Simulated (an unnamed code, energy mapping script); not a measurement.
# CrCuSe2: energy mapping under PBE+U (3.5/6 eV), part 3 of 3

How strongly do the moments of CrCuSe2 couple under PBE+U (3.5/6 eV)? The plan is to run several orders and fit a Heisenberg model.

PBE with U = 3.5 eV on Cr d and U = 6 eV on Cu d, ortho-atomic projectors; plane waves, U on orthogonalised atomic orbitals unless named otherwise, collinear spin, no spin–orbit coupling.

So far. Step 8 (Parallel start in cell C (8 atoms)): The run ends ferromagnetic. For each magnetic atom its energy differs from the parallel run of the first cell by -0.01 meV, an error that one common reference would have brought in. Step 9 (Compensated +− start in cell C (8 atoms)): The run ends antiferromagnetic, 43.13 meV a magnetic atom above the parallel order of its cell.

### 10. Parallel start in cell D (8 atoms)

A new cell needs its own zero of energy.

This run holds the same structure in another cell (b 6.367 → 3.676 Å, c 6.797 → 13.087 Å, α 99.0 → 81.9°, β 105.7 → 81.9°, γ 90.0 → 60.0°).

input.yaml reads:

```yaml
crystal:
  lattice:
    - [1.838, -3.183509385, 0.0]
    - [3.676, 0.0, 0.0]
    - [1.838, -1.061169795, 12.913333334]
  atoms:
    - { symbol: Cr, position: [0.0, 0.0, 0.0], spin: 3.0 }
    - { symbol: Cr, position: [0.5, 0.5, 0.5], spin: 3.0 }
    - { symbol: Cu, position: [0.928, 0.928, 0.216] }
    - { symbol: Cu, position: [0.428, 0.428, 0.716] }
    - { symbol: Se, position: [0.8695, 0.8695, 0.3915] }
    - { symbol: Se, position: [0.3695, 0.3695, 0.8915] }
    - { symbol: Se, position: [0.6305, 0.6305, 0.1085] }
    - { symbol: Se, position: [0.1305, 0.1305, 0.6085] }
magnetization:
  spin_polarized: true
kpoints:
  mp_grid: { grid: [11, 11, 11] }
hamiltonian:
  xc: pbe
  hubbard:
    sites:
      - { species: Cr, l: d, u_eff: 3.5 }
      - { species: Cu, l: d, u_eff: 6.0 }
      - { site: 0, l: d, u_eff: 3.5, starting_ns: [{ spin: up, occupation_matrix: cr1_major }, { spin: down, occupation_matrix: cr1_minor }] }
      - { site: 1, l: d, u_eff: 3.5, starting_ns: [{ spin: up, occupation_matrix: cr1_major }, { spin: down, occupation_matrix: cr1_minor }] }
      - { site: 2, l: d, u_eff: 6.0, starting_ns: [{ spin: up, occupation_matrix: cu2_major }, { spin: down, occupation_matrix: cu2_minor }] }
      - { site: 3, l: d, u_eff: 6.0, starting_ns: [{ spin: up, occupation_matrix: cu2_major }, { spin: down, occupation_matrix: cu2_minor }] }
    projectors: ortho-atomic
    occupation_matrices:
      cr1_major:
        matrix:
          - [0.986, 0.0, 0.0, 0.0, 0.0]
          - [0.0, 0.708, 0.0, 0.0, 0.186]
          - [0.0, 0.0, 0.708, 0.186, 0.0]
          - [0.0, 0.0, 0.186, 0.865, 0.0]
          - [0.0, 0.186, 0.0, 0.0, 0.865]
      cr1_minor:
        matrix:
          - [0.061, 0.0, 0.0, 0.0, 0.0]
          - [0.0, 0.174, 0.0, 0.0, -0.082]
          - [0.0, 0.0, 0.174, -0.082, 0.0]
          - [0.0, 0.0, -0.082, 0.111, 0.0]
          - [0.0, -0.082, 0.0, 0.0, 0.111]
      cu2_major:
        matrix:
          - [0.982, 0.0, 0.0, 0.0, 0.0]
          - [0.0, 0.993, 0.0, 0.0, -0.002]
          - [0.0, 0.0, 0.993, -0.002, 0.0]
          - [0.0, 0.0, -0.002, 0.995, 0.0]
          - [0.0, -0.002, 0.0, 0.0, 0.995]
      cu2_minor:
        matrix:
          - [0.983, 0.0, 0.0, 0.0, 0.0]
          - [0.0, 0.985, 0.0, 0.0, -0.004]
          - [0.0, 0.0, 0.985, -0.004, 0.0]
          - [0.0, 0.0, -0.004, 0.992, 0.0]
          - [0.0, -0.004, 0.0, 0.0, 0.992]
scf:
  occupations: { method: fermi_dirac, width: 0.05 }
output:
  eigenvalues: true
```

Command:

```
$ dft run input.yaml --threads 4 --pin off --max-ram 8192MiB --backend cpu --events-out ev --progress --plain --runs-dir out
```

Numbers of over 12 decimals in the logs are rounded to 6 here.

The log of the run:

```text
[...]
Crystal: 8 atoms, lattice volume = 151.119 Å³
Basis set: ecut = 420 eV, 2941 PW (Γ)
Bands: 82, of which v1, the nominal top of the filled ones, is band 65 counted from 1 (64 counted from 0)
Symmetry: 12 space group operations
[...]
k-points: 146 of 1331 (time reversal used)
[...]
Starting moments: Σ|m| = 6 μB on 2 of 8 sites
[...]
k-point 1 ↑: bands = [... 61 lower, 8.1793, 9.4820, 10.3238, 10.5019, 10.5019, 10.9508, 10.9508, 12.5875, ... 13 higher]
  k-point 2 ↑: bands = [... 61 lower, 8.1675, 9.5098, 10.2386, 10.5277, 10.5277, 10.9200, 10.9200, 12.6096, ... 13 higher]
  k-point 145 ↓: bands = [... 61 lower, 9.0129, 13.2911, 13.3533, 13.6332, 13.6744, 14.0035, 14.0883, 14.2613, ... 13 higher]
Occupation matrices written to <dir>
[key lines of the parts left out:]
SCF converged after 18 iterations
Magnetization: 6.0029 μB (68.0015 up, 61.9985 down)
Free energy (F): -41880.031801 eV
Fermi energy:    10.871450 eV
```

The job ended after 2.8 min (4 threads of Arm Neoverse V2, shared host; peak memory 2.8 GiB; 11 min of CPU time).

The run ends ferromagnetic. For each magnetic atom its energy differs from the parallel run of the first cell by -0.15 meV, an error that one common reference would have brought in.

### 11. Compensated +− start in cell D (8 atoms)

This order reverses 0 of the 6 neighbours at 3.68 Å, 0 of the 6 neighbours at 6.37 Å and 6 of the 6 neighbours at 6.80 Å, counted for an average magnetic atom.

input.yaml, as its differences from that of step 10:

```diff
@@ -7,3 +7,3 @@
     - { symbol: Cr, position: [0.0, 0.0, 0.0], spin: 3.0 }
-    - { symbol: Cr, position: [0.5, 0.5, 0.5], spin: 3.0 }
+    - { symbol: Cr, position: [0.5, 0.5, 0.5], spin: -3.0 }
     - { symbol: Cu, position: [0.928, 0.928, 0.216] }
@@ -25,3 +25,3 @@
       - { site: 0, l: d, u_eff: 3.5, starting_ns: [{ spin: up, occupation_matrix: cr1_major }, { spin: down, occupation_matrix: cr1_minor }] }
-      - { site: 1, l: d, u_eff: 3.5, starting_ns: [{ spin: up, occupation_matrix: cr1_major }, { spin: down, occupation_matrix: cr1_minor }] }
+      - { site: 1, l: d, u_eff: 3.5, starting_ns: [{ spin: up, occupation_matrix: cr1_minor }, { spin: down, occupation_matrix: cr1_major }] }
       - { site: 2, l: d, u_eff: 6.0, starting_ns: [{ spin: up, occupation_matrix: cu2_major }, { spin: down, occupation_matrix: cu2_minor }] }
```

The log of the run:

```text
[...]
Crystal: 8 atoms, lattice volume = 151.119 Å³
Basis set: ecut = 420 eV, 2941 PW (Γ)
Bands: 82, of which v1, the nominal top of the filled ones, is band 65 counted from 1 (64 counted from 0)
Symmetry: 6 space group operations
[...]
k-points: 146 of 1331 (time reversal used)
[...]
Starting moments: Σ|m| = 6 μB on 2 of 8 sites
[...]
k-point 1 ↑: bands = [... 61 lower, 10.4030, 10.4030, 10.8843, 10.8843, 12.7173, 12.7173, 13.3779, 13.5122, ... 13 higher]
  k-point 2 ↑: bands = [... 61 lower, 10.4293, 10.4293, 10.8587, 10.8587, 12.7215, 12.7215, 13.4991, 13.5125, ... 13 higher]
  k-point 145 ↓: bands = [... 61 lower, 8.5498, 8.7962, 8.9074, 9.0987, 11.2693, 11.7221, 13.4979, 13.6270, ... 13 higher]
Occupation matrices written to <dir>
[key lines of the parts left out:]
SCF converged after 16 iterations
Magnetization: 0.0000 μB (65.0000 up, 65.0000 down)
Free energy (F): -41880.040090 eV
Fermi energy:    11.000417 eV
```

Run time: 2.9 min. Hardware: 4 threads; peak memory 2.9 GiB.

The run ends antiferromagnetic, 5.04 meV a magnetic atom below the parallel order of its cell.

### 12. Order 9: parallel, cell E of 12 atoms

The parallel order again, as the reference for this cell.

input.yaml reads:

```yaml
crystal:
  lattice:
    - [1.838, -3.183509385, 0.0]
    - [-3.676, 0.0, 0.0]
    - [0.0, 0.0, -19.370000001]
  atoms:
    - { symbol: Cr, position: [0.666666667, 0.333333333, 0.666666667], spin: 3.0 }
    - { symbol: Cr, position: [0.333333333, 0.666666667, 0.333333333], spin: 3.0 }
    - { symbol: Cr, position: [0.0, 0.0, 0.0], spin: 3.0 }
    - { symbol: Cu, position: [0.666666667, 0.333333333, 0.522666667] }
    - { symbol: Cu, position: [0.333333333, 0.666666667, 0.189333333] }
    - { symbol: Cu, position: [0.0, 0.0, 0.856] }
    - { symbol: Se, position: [0.666666667, 0.333333333, 0.405666667] }
    - { symbol: Se, position: [0.333333333, 0.666666667, 0.072333333] }
    - { symbol: Se, position: [0.0, 0.0, 0.739] }
    - { symbol: Se, position: [0.666666667, 0.333333333, 0.927666667] }
    - { symbol: Se, position: [0.333333333, 0.666666667, 0.594333333] }
    - { symbol: Se, position: [0.0, 0.0, 0.261] }
magnetization:
  spin_polarized: true
kpoints:
  mp_grid: { grid: [11, 11, 2] }
hamiltonian:
  xc: pbe
  hubbard:
    sites:
      - { species: Cr, l: d, u_eff: 3.5 }
      - { species: Cu, l: d, u_eff: 6.0 }
      - { site: 0, l: d, u_eff: 3.5, starting_ns: [{ spin: up, occupation_matrix: cr1_major }, { spin: down, occupation_matrix: cr1_minor }] }
      - { site: 1, l: d, u_eff: 3.5, starting_ns: [{ spin: up, occupation_matrix: cr1_major }, { spin: down, occupation_matrix: cr1_minor }] }
      - { site: 2, l: d, u_eff: 3.5, starting_ns: [{ spin: up, occupation_matrix: cr1_major }, { spin: down, occupation_matrix: cr1_minor }] }
      - { site: 3, l: d, u_eff: 6.0, starting_ns: [{ spin: up, occupation_matrix: cu2_major }, { spin: down, occupation_matrix: cu2_minor }] }
      - { site: 4, l: d, u_eff: 6.0, starting_ns: [{ spin: up, occupation_matrix: cu2_major }, { spin: down, occupation_matrix: cu2_minor }] }
      - { site: 5, l: d, u_eff: 6.0, starting_ns: [{ spin: up, occupation_matrix: cu2_major }, { spin: down, occupation_matrix: cu2_minor }] }
    projectors: ortho-atomic
    occupation_matrices:
      cr1_major:
        matrix:
          - [0.986, 0.0, 0.0, 0.0, 0.0]
          - [0.0, 0.708, 0.0, 0.0, 0.186]
          - [0.0, 0.0, 0.708, 0.186, 0.0]
          - [0.0, 0.0, 0.186, 0.865, 0.0]
          - [0.0, 0.186, 0.0, 0.0, 0.865]
      cr1_minor:
        matrix:
          - [0.061, 0.0, 0.0, 0.0, 0.0]
          - [0.0, 0.174, 0.0, 0.0, -0.082]
          - [0.0, 0.0, 0.174, -0.082, 0.0]
          - [0.0, 0.0, -0.082, 0.111, 0.0]
          - [0.0, -0.082, 0.0, 0.0, 0.111]
      cu2_major:
        matrix:
          - [0.982, 0.0, 0.0, 0.0, 0.0]
          - [0.0, 0.993, 0.0, 0.0, -0.002]
          - [0.0, 0.0, 0.993, -0.002, 0.0]
          - [0.0, 0.0, -0.002, 0.995, 0.0]
          - [0.0, -0.002, 0.0, 0.0, 0.995]
      cu2_minor:
        matrix:
          - [0.983, 0.0, 0.0, 0.0, 0.0]
          - [0.0, 0.985, 0.0, 0.0, -0.004]
          - [0.0, 0.0, 0.985, -0.004, 0.0]
          - [0.0, 0.0, -0.004, 0.992, 0.0]
          - [0.0, -0.004, 0.0, 0.0, 0.992]
scf:
  occupations: { method: fermi_dirac, width: 0.05 }
output:
  eigenvalues: true
```

The log of the run:

```text
[...]
Crystal: 12 atoms, lattice volume = 226.679 Å³
Basis set: ecut = 420 eV, 4421 PW (Γ)
Bands: 123, of which v1, the nominal top of the filled ones, is band 98 counted from 1 (97 counted from 0)
Symmetry: 18 space group operations
[...]
k-points: 32 of 242 (time reversal used)
[...]
Starting moments: Σ|m| = 9 μB on 3 of 12 sites
[...]
k-point 1 ↑: bands = [... 94 lower, 10.0263, 10.0263, 10.4931, 10.4931, 10.8346, 10.8346, 10.8346, 10.8346, ... 21 higher]
  k-point 2 ↑: bands = [... 94 lower, 9.5168, 10.3146, 10.3435, 10.3888, 10.4994, 10.5396, 10.5437, 10.8919, ... 21 higher]
  k-point 31 ↓: bands = [... 94 lower, 13.3186, 13.3534, 13.6621, 13.6621, 13.6745, 14.0885, 14.0901, 14.0901, ... 21 higher]
Occupation matrices written to <dir>
[key lines of the parts left out:]
SCF converged after 18 iterations
Magnetization: 9.0046 μB (102.0023 up, 92.9977 down)
Free energy (F): -62820.047920 eV
Fermi energy:    10.869339 eV
```

Wall time 89 s (4 threads); peak memory 1.9 GiB.

The run ends ferromagnetic. For each magnetic atom its energy differs from the parallel run of the first cell by -0.28 meV, an error that one common reference would have brought in.

### 13. Run 10 (uncompensated ++−; cell E, 12 atoms)

This order reverses 0 of the 6 neighbours at 3.68 Å, 0 of the 6 neighbours at 6.37 Å and 4 of the 6 neighbours at 6.80 Å, counted for an average magnetic atom.

input.yaml, as its differences from that of step 12:

```diff
@@ -8,3 +8,3 @@
     - { symbol: Cr, position: [0.333333333, 0.666666667, 0.333333333], spin: 3.0 }
-    - { symbol: Cr, position: [0.0, 0.0, 0.0], spin: 3.0 }
+    - { symbol: Cr, position: [0.0, 0.0, 0.0], spin: -3.0 }
     - { symbol: Cu, position: [0.666666667, 0.333333333, 0.522666667] }
@@ -30,3 +30,3 @@
       - { site: 1, l: d, u_eff: 3.5, starting_ns: [{ spin: up, occupation_matrix: cr1_major }, { spin: down, occupation_matrix: cr1_minor }] }
-      - { site: 2, l: d, u_eff: 3.5, starting_ns: [{ spin: up, occupation_matrix: cr1_major }, { spin: down, occupation_matrix: cr1_minor }] }
+      - { site: 2, l: d, u_eff: 3.5, starting_ns: [{ spin: up, occupation_matrix: cr1_minor }, { spin: down, occupation_matrix: cr1_major }] }
       - { site: 3, l: d, u_eff: 6.0, starting_ns: [{ spin: up, occupation_matrix: cu2_major }, { spin: down, occupation_matrix: cu2_minor }] }
```

The log of the run:

```text
[...]
Crystal: 12 atoms, lattice volume = 226.679 Å³
Basis set: ecut = 420 eV, 4421 PW (Γ)
Bands: 123, of which v1, the nominal top of the filled ones, is band 98 counted from 1 (97 counted from 0)
Symmetry: 6 space group operations
[...]
k-points: 32 of 242 (time reversal used)
[...]
Starting moments: Σ|m| = 9 μB on 3 of 12 sites
[...]
k-point 1 ↑: bands = [... 94 lower, 10.4144, 10.7455, 10.7455, 10.8480, 10.8480, 12.6650, 12.6650, 12.8095, ... 21 higher]
  k-point 2 ↑: bands = [... 94 lower, 10.3265, 10.3685, 10.4943, 10.5322, 10.8401, 12.1500, 12.2842, 12.5661, ... 21 higher]
  k-point 31 ↓: bands = [... 94 lower, 9.0124, 9.0791, 11.2577, 11.7317, 13.3377, 13.5242, 13.6067, 13.7675, ... 21 higher]
Occupation matrices written to <dir>
[key lines of the parts left out:]
SCF converged after 22 iterations
Magnetization: 3.0055 μB (99.0028 up, 95.9972 down)
Free energy (F): -62820.055111 eV
Fermi energy:    10.941060 eV
```

It took 1.8 min on 4 threads; peak memory 1.9 GiB.

The run ends ferrimagnetic, 2.86 meV a magnetic atom below the parallel order of its cell (energies taken at zero occupation width, not the printed F).

### 14. The fit

Each energy difference is a sum of couplings weighted by the pairs that the order reverses. A few near shells are fitted to the differences by least squares. Energies are those extrapolated to zero occupation width, not the free energies F.

Energies from the parallel order of the same cell:

| order | atoms | energy (meV a magnetic atom) | moments (μB) | moments kept as typed | opposed neighbours at 3.68, 6.37, 6.80 Å |
| --- | --- | --- | --- | --- | --- |
| parallel in cell A | 8 | 0.00 | 3.16 | yes | 0, 0, 0 |
| compensated +− in cell A | 8 | 52.10 | 3.10 | yes | 4, 4, 4 |
| parallel in cell B | 12 | 0.00 | 3.16 | yes | 0, 0, 0 |
| uncompensated ++− in cell B | 12 | 32.00 | 3.10 to 3.13 | yes | 4, 0, 2.67 |
| parallel in cell C | 8 | 0.00 | 3.16 | yes | 0, 0, 0 |
| compensated +− in cell C | 8 | 43.13 | 3.11 | yes | 4, 4, 2 |
| parallel in cell D | 8 | 0.00 | 3.16 | yes | 0, 0, 0 |
| compensated +− in cell D | 8 | -5.04 | 3.17 | yes | 0, 0, 6 |
| parallel in cell E | 12 | 0.00 | 3.16 | yes | 0, 0, 0 |
| uncompensated ++− in cell E | 12 | -2.86 | 3.16 to 3.17 | yes | 0, 0, 4 |

The Heisenberg fit (each pair counts twice, positive J is ferromagnetic):

| pair | distance (Å) | neighbours | J (meV) |
| --- | --- | --- | --- |
| Cr–Cr | 3.68 | 6 | 4.27 |
| Cr–Cr | 6.37 | 6 | 1.99 |
| Cr–Cr | 6.80 | 6 | 0.260 |
| Cr–Cr | 7.73 | 6 | -0.661 |

These orders cannot tell some unfitted shells from fitted ones: the value at 3.68 Å holds J(3.68) + J(7.35), the value at 6.37 Å holds J(6.37) − J(7.35) and the value at 6.80 Å holds J(6.80) + 2 J(8.56); other unfitted shells add to the values wholly or in part. No temperature is drawn.

The script's first fit left out a shell that the energies need; these couplings were computed anew from the same energies.

Limits of this fit: some orders are gapless and others have a gap.

### 15. Summary of results

| Property | Result |
| --- | --- |
| lowest order tried | compensated +− in cell D |
| largest fitted value (a combination of shells), Cr–Cr at 3.68 Å | 4.27 meV |

In words: Of the orders tried, CrCuSe2 prefers the order “compensated +− in cell D” under PBE+U (3.5/6 eV), with 0 of 6 neighbours at 3.68 Å, 0 of 6 neighbours at 6.37 Å and 6 of 6 neighbours at 6.80 Å opposed. The largest fitted value is 4.3 meV, at 3.68 Å. It is a combination of shells that these orders cannot split, so neither its size nor its sign can be laid on that pair alone. The orders also reverse pairs at 7.35 and 8.56 Å, which are not fitted, so the fitted values hold their part too. The 5 differences hold only 4 independent equations for a pair model, so the fit of 4 couplings has none to spare and its small miss tests the pair form alone. In the fitted orders moments change by up to 2.0 % against the parallel run of the same cell, so their size stays put. With a near shell that the orders cannot separate, no temperature is given. The fit is in doubt: some orders are gapless and others have a gap. The couplings are then rough, the small ones most of all.

[Logs and program files are shortened in this print: banners, set-up blocks, solver, clock and traceback lines can be left out without a mark of their own.]

[Logs are printed without paths, hosts, clocks, repeated set-up lines and the standing remarks that a program may print on its own settings, such as how far it seeks lower states.]

[Hosts, paths, dates, database ids (printed as entryN), source tags and the programs' standing remarks are cut or masked in the printed files.]

[Where a cell is said to come from a database of computed structures, the database is the Materials Project.]
